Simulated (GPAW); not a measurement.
# Energy-loss spectra of SnSe2 at finite momentum

What would EELS show for SnSe2 at finite q?

Method: DFT, LDA, plane-wave PAW (GPAW data sets), scalar-relativistic, RPA, finite momentum transfer, in GPAW 26.7.0.

### 1. The starting structure

The structure is trigonal, space group P-3m1 (No. 164). Conventional cell: a = 3.811 Å, b = 3.811 Å, c = 6.136 Å, α = 90.00°, β = 90.00°, γ = 120.00°. Nearest to Sn lie 6 Se at 2.68 Å. Se has 3 Sn at 2.68 Å nearest. Farther neighbours and most contacts between anions are not listed.

As a file:

```cif
data_structure
_symmetry_space_group_name_H-M 'P 1'
_symmetry_Int_Tables_number 1
_cell_length_a 3.8110
_cell_length_b 3.8110
_cell_length_c 6.1360
_cell_angle_alpha 90.000
_cell_angle_beta 90.000
_cell_angle_gamma 120.000
_cell_volume 77.18
loop_
_atom_site_label
_atom_site_type_symbol
_atom_site_fract_x
_atom_site_fract_y
_atom_site_fract_z
_atom_site_occupancy
Sn1 Sn 0.00000 0.00000 0.00000 1
Se2 Se 0.66667 0.33333 0.75100 1
Se3 Se 0.33333 0.66667 0.24900 1
```

### 2. Ground state

First the ground state: is it a metal or has it a gap?

This step: DFT, LDA, plane-wave PAW (GPAW data sets), scalar-relativistic, ground state (GPAW 26.7.0).

The input, gs.py:

```python
from ase import Atoms
from ase.dft.bandgap import bandgap
from gpaw import GPAW, PW, FermiDirac

atoms = Atoms(['Sn', 'Se', 'Se'],
              cell=[[3.810999999987, 0.000000000000, 0.000000000000],
                    [-1.905499999994, 3.300422813811, 0.000000000000],
                    [0.000000000000, 0.000000000000, 6.136000000000]],
              scaled_positions=[[0.000000000000, 0.000000000000, 0.000000000000],
                                [0.666666666667, 0.333333333333, 0.751000000000],
                                [0.333333333333, 0.666666666667, 0.249000000000]],
              pbc=[True, True, True])
atoms.calc = GPAW(mode=PW(450), xc='LDA', kpts={'size': (9, 9, 4), 'gamma': True},
                  occupations=FermiDirac(0.05), maxiter=150, txt='gs.txt')
print('energy (eV)', atoms.get_potential_energy())
print('Fermi level (eV)', atoms.calc.get_fermi_level())
print('valence electrons', atoms.calc.get_number_of_electrons())
print('gap (eV)', bandgap(atoms.calc, output=None)[0])
print('direct gap (eV)', bandgap(atoms.calc, direct=True, output=None)[0])
atoms.calc.write('gs.gpw')
```

Command:

```bash
OMP_NUM_THREADS=1 python gs.py
```

Numbers of over 12 decimals in the logs are rounded to 6 here.

The log of the run:

```text
__  _  _
 | _ |_)|_||  |
 |__||  | ||/\| - 26.7.0

Versions:
  Python: 3.12.14
  ASE:    3.29.0
  Numpy:  2.5.5
  Scipy:  1.18.1
  Libxc:  7.0.0

Input parameters:
  mode=PW(ecut=450.000000),
  kpts=MonkhorstPack(size=(9, 9, 4), gamma=True),
  maxiter=150,
  occupations=Occupations(name='fermi-dirac', width=0.05, fixmagmom=False),
  xc=XC(name='LDA')

Diagonalizing LCAO Hamiltonian
Converting LCAO to pw mode

[...]
|         15 |         9.385 |     0.000 |
|         16 |         9.385 |     0.000 |

Gap: 0.639 eV
Transition (v -> c):
  (s=0, k=7, n=12, [0.22, -0.11, 0.00]) -> (s=0, k=32, n=13, [0.44, 0.00, -0.25])
Direct/indirect transitions are different
Direct gap: 0.880 eV
Transition at: (s=0, k=0, n=12, [0.00, 0.00, 0.00])

--- standard output ---
energy (eV) -13.952031
Fermi level (eV) 5.209138
valence electrons 26.0
gap (eV) 0.639127
direct gap (eV) 0.880232
[key lines of the parts left out:]
Converged in 10 steps
Free energy:     -13.952069
dipole moment: (-6.404617, -11.093121, -20.623840)  # |e|*Ang
```

Elapsed: 18 s, on 1 thread of Arm Neoverse V1, shared host; peak memory 0.17 GiB.

Read-outs, printed or worked out from the files:

- energy: -13.95 eV
- Fermi energy: 5.209 eV
- gap on the k-mesh: 0.6391 eV
- direct gap on the mesh: 0.8802 eV
- electrons: 26

There is a gap, 0.64 eV on this mesh (points off the mesh can give less).

### 3. Bands for the response

At the fixed density, many empty bands are solved on the mesh of the response, since the spectrum sums over them.

This step: DFT, LDA, plane-wave PAW (GPAW data sets), scalar-relativistic, bands at fixed density (GPAW 26.7.0).

The input, nscf.py:

```python
from ase.dft.bandgap import bandgap
from gpaw import GPAW, FermiDirac

calc = GPAW('gs.gpw').fixed_density(kpts={'size': (12, 12, 12), 'gamma': True}, nbands=57, convergence={'bands': 51},
                                    occupations=FermiDirac(0.001), txt='nscf.txt')
print('gap (eV)', bandgap(calc, output=None)[0])
print('direct gap (eV)', bandgap(calc, direct=True, output=None)[0])
print('top band over the Fermi level (eV)', min(calc.get_eigenvalues(kpt=k)[50] for k in range(len(calc.get_ibz_k_points()))) - calc.get_fermi_level())
calc.write('full.gpw', mode='all')
```

Command:

```bash
OMP_NUM_THREADS=1 python nscf.py
```

The log of the run:

```text
Diagonalizing LCAO Hamiltonian
Converting LCAO to pw mode
convergence criteria:
- Maximum integral of absolute [eigenst]ate change: 4e-08 eV^2 / valence electron
maximum number of iterations: 150

SCF iterations
|iter     |      energy | eigst |  dens |
|iter:   1||             | +3.62 |       |
|iter:   2||             | +2.33 |       |
|iter:   3||             | +1.34 |       |
[...]
|iter:  12||             | -6.42 |       |
|iter:  13||             | -7.04 |       |
|iter:  14||             | -7.54c|       |
SCF steps: 14
  __  _  _
 | _ |_)|_||  |
 |__||  | ||/\| - 26.7.0

Versions:
  Python: 3.12.14
  ASE:    3.29.0
  Numpy:  2.5.5
  Scipy:  1.18.1
  Libxc:  7.0.0

Input parameters:
  mode=PW(ecut=450.000000),
  convergence={'bands': 51},
  gpts=array([20, 20, 32]),
  kpts=MonkhorstPack(size=(12, 12, 12), gamma=True),
  maxiter=150,
  nbands=57,
  occupations=Occupations(name='fermi-dirac', width=0.001, fixmagmom=False),
  parallel={},
  xc=XC(name='LDA')

--- standard output ---
gap (eV) 0.580630
direct gap (eV) 0.880232
top band over the Fermi level (eV) 29.072281
```

It took 6 min on 1 thread; peak memory 0.52 GiB.

Numbers from this step:

```
gap on the k-mesh : 0.5806 eV
```

### 4. Loss at finite momentum

The inverse dielectric function at finite momentum is what electrons and inelastic X-rays measure.

This step: DFT, LDA, plane-wave PAW (GPAW data sets), scalar-relativistic, RPA, finite momentum transfer (GPAW 26.7.0).

The input, eels.py:

```python
import numpy as np
from gpaw.response.df import DielectricFunction

df = DielectricFunction('full.gpw', frequencies={'type': 'nonlinear', 'domega0': 0.03, 'omega2': 8},
                        ecut=80,
                        eta=0.1,
                        nbands=51,
                        txt='df.txt')
for i, q_c in enumerate([[0.0000000000, 0.0000000000, 0.0833333333], [0.0000000000, 0.0000000000, 0.1666666667], [0.0000000000, 0.0000000000, 0.3333333333], [0.0000000000, 0.0000000000, 0.5000000000]]):
    df.get_eels_spectrum(xc='RPA', q_c=np.array(q_c), filename=f'eels_{i}.csv')
```

Command:

```bash
OMP_NUM_THREADS=1 python eels.py
```

The log of the run:

```text
Using integrator: PointIntegrator
NonLinearFrequencyDescriptor(from 0.000 to 54.352 eV, 476 points)
Nonperiodic BCs:  [False False False]
Using integrator: PointIntegrator
NonLinearFrequencyDescriptor(from 0.000 to 54.352 eV, 476 points)
Nonperiodic BCs:  [False False False]

Calculating chi0 body with:
    Ground state adapter containing:
    Number of spins: 1
    Number of kpoints: 1728
    Number of irreducible kpoints: 193
    Number of completely occupied states: 13
    Number of partially occupied states: 13

    Linear response parametrization:
    q_c: [0.0, 0.0, 0.0833333333]
    Number of frequency points: 476
    Planewave cutoff: 80.0
    Number of bands: 51
    Number of planewaves: 129
    Broadening (eta): 0.1

Integrating chi0 body.

Symmetries of q_c:
    Direct symmetries (Uq -> q): 6
    Indirect symmetries (TUq -> q): 0
In total 6 allowed symmetries.

372 groups of equivalent kpoints. 78.472222% reduction.

Integral kind: spectral function
```

Elapsed: 2.4 min, on 1 thread; peak memory 0.6 GiB.

This step gave:

```
centre of weight of the strongest loss peak in the window : 18.17 eV
```

The loss function −Im 1/ε(q,E) has structure finer than the step of the table below, so its rows give means over 2 eV, whole bins alone (the curve runs from 0 to 28.9 eV). Peaks (eV: height): q = 0.09 Å⁻¹ 18.3: 2.96; q = 0.17 Å⁻¹ 18.5: 2.92; q = 0.34 Å⁻¹ 18.5: 2.77; q = 0.51 Å⁻¹ 18.7: 2.53.

The momentum lies along (0.00, 0.00, 1.00); shown as far as the bands summed reach, 29 eV; sum at mesh points, not converged in k. Table of loss function −Im 1/ε(q,E) by energy loss; means over each step:

```csv
energy loss (eV),q = 0.09 Å⁻¹,q = 0.17 Å⁻¹,q = 0.34 Å⁻¹,q = 0.51 Å⁻¹
2,0.105,0.0998,0.0816,0.0627
4,0.0765,0.0774,0.0798,0.0761
6,0.153,0.148,0.133,0.120
8,0.201,0.198,0.182,0.158
10,0.211,0.211,0.212,0.200
12,0.306,0.306,0.315,0.333
14,0.700,0.685,0.632,0.555
16,1.53,1.48,1.29,1.06
18,2.67,2.63,2.43,2.07
20,1.71,1.72,1.75,1.75
22,0.745,0.771,0.882,1.06
24,0.483,0.508,0.595,0.733
26,0.592,0.605,0.663,0.761
```

### 5. Loss with ALDA

ALDA on top of RPA lets exchange and correlation respond too.

This step: DFT, LDA, plane-wave PAW (GPAW data sets), scalar-relativistic, linear-response TDDFT with the ALDA kernel, finite momentum transfer (GPAW 26.7.0).

The input, eels.py:

```python
import numpy as np
from gpaw.response.df import DielectricFunction

df = DielectricFunction('full.gpw', frequencies={'type': 'nonlinear', 'domega0': 0.03, 'omega2': 8},
                        ecut=80,
                        eta=0.1,
                        nbands=51,
                        txt='df.txt')
for i, q_c in enumerate([[0.0000000000, 0.0000000000, 0.2500000000], [0.0000000000, 0.0000000000, 0.5000000000]]):
    df.get_eels_spectrum(xc='ALDA', q_c=np.array(q_c), filename=f'eels_{i}.csv')
```

Command:

```bash
OMP_NUM_THREADS=1 python eels.py
```

The log of the run:

```text
Using integrator: PointIntegrator
NonLinearFrequencyDescriptor(from 0.000 to 54.352 eV, 476 points)
Nonperiodic BCs:  [False False False]
Using integrator: PointIntegrator
NonLinearFrequencyDescriptor(from 0.000 to 54.352 eV, 476 points)
Nonperiodic BCs:  [False False False]

Calculating chi0 body with:
    Ground state adapter containing:
    Number of spins: 1
    Number of kpoints: 1728
    Number of irreducible kpoints: 193
    Number of completely occupied states: 13
    Number of partially occupied states: 13

    Linear response parametrization:
    q_c: [0.0, 0.0, 0.25]
    Number of frequency points: 476
    Planewave cutoff: 80.0
    Number of bands: 51
    Number of planewaves: 123
    Broadening (eta): 0.1

Integrating chi0 body.

Symmetries of q_c:
    Direct symmetries (Uq -> q): 6
    Indirect symmetries (TUq -> q): 0
In total 6 allowed symmetries.

372 groups of equivalent kpoints. 78.472222% reduction.

Integral kind: spectral function
```

It took 76 s on 1 thread; peak memory 1.4 GiB.

This step gave:

- centre of weight of the strongest loss peak in the window: 18.25 eV

The momentum lies along (0.00, 0.00, 1.00); shown as far as the bands summed reach, 29 eV; sum at mesh points, not converged in k. Table of loss function −Im 1/ε(q,E) by energy loss; read off at these points:

```csv
energy loss (eV),q = 0.26 Å⁻¹,q = 0.51 Å⁻¹
0.0,0,0
1.0,0.00425,0.00343
2.0,0.0821,0.0659
3.0,0.133,0.0947
4.0,0.0523,0.0536
5.0,0.0783,0.0796
6.0,0.133,0.0970
7.0,0.183,0.206
8.0,0.187,0.146
9.0,0.177,0.162
10.0,0.203,0.204
11.0,0.225,0.282
12.0,0.299,0.339
13.0,0.466,0.449
14.0,0.665,0.585
15.0,0.902,0.742
16.0,1.43,1.12
17.0,2.16,1.67
18.0,3.00,2.32
18.3,3.05,2.39
18.7,2.90,2.64
19.0,2.64,2.33
20.0,1.80,1.86
21.0,1.21,1.45
22.0,0.809,1.04
23.0,0.640,0.877
24.0,0.520,0.691
25.0,0.548,0.697
26.0,0.613,0.723
27.0,0.718,0.779
28.0,0.726,0.730
```

The loss function −Im 1/ε(q,E) (q = 0.26 Å⁻¹) has its highest peak at 18.3 eV.

### 6. Outcome

```
centre of weight of the strongest loss peak in the window (loss at finite momentum, q = 0.09 per Å) : 18.2 eV
centre of weight of the strongest loss peak in the window (loss with ALDA, q = 0.26 per Å)          : 18.2 eV
```

At q = 0.09 Å⁻¹ the loss function has distinct maxima near 2.6 eV, 18.3 eV and 28.0 eV. Loss at finite momentum: the centre of weight of the main loss peak, taken over the points above half height, moves from 18.2 eV at q = 0.09 Å⁻¹ to 18.8 eV at 0.51 Å⁻¹. Heights and fine structure depend on the k-mesh and the broadening typed. The window ends at 29 eV, and stronger loss can lie above it. Excitons are missing, and the LDA gap sets the onset of loss too low as a rule.

[Machine, clock and banner lines and Python warnings are left out of the logs.]

[Logs are printed without paths, hosts, clocks, repeated set-up lines and the standing remarks that a program may print on its own settings, such as how far it seeks lower states.]

[Hosts, paths, dates, database ids (printed as entryN), source tags and the programs' standing remarks are cut or masked in the printed files.]
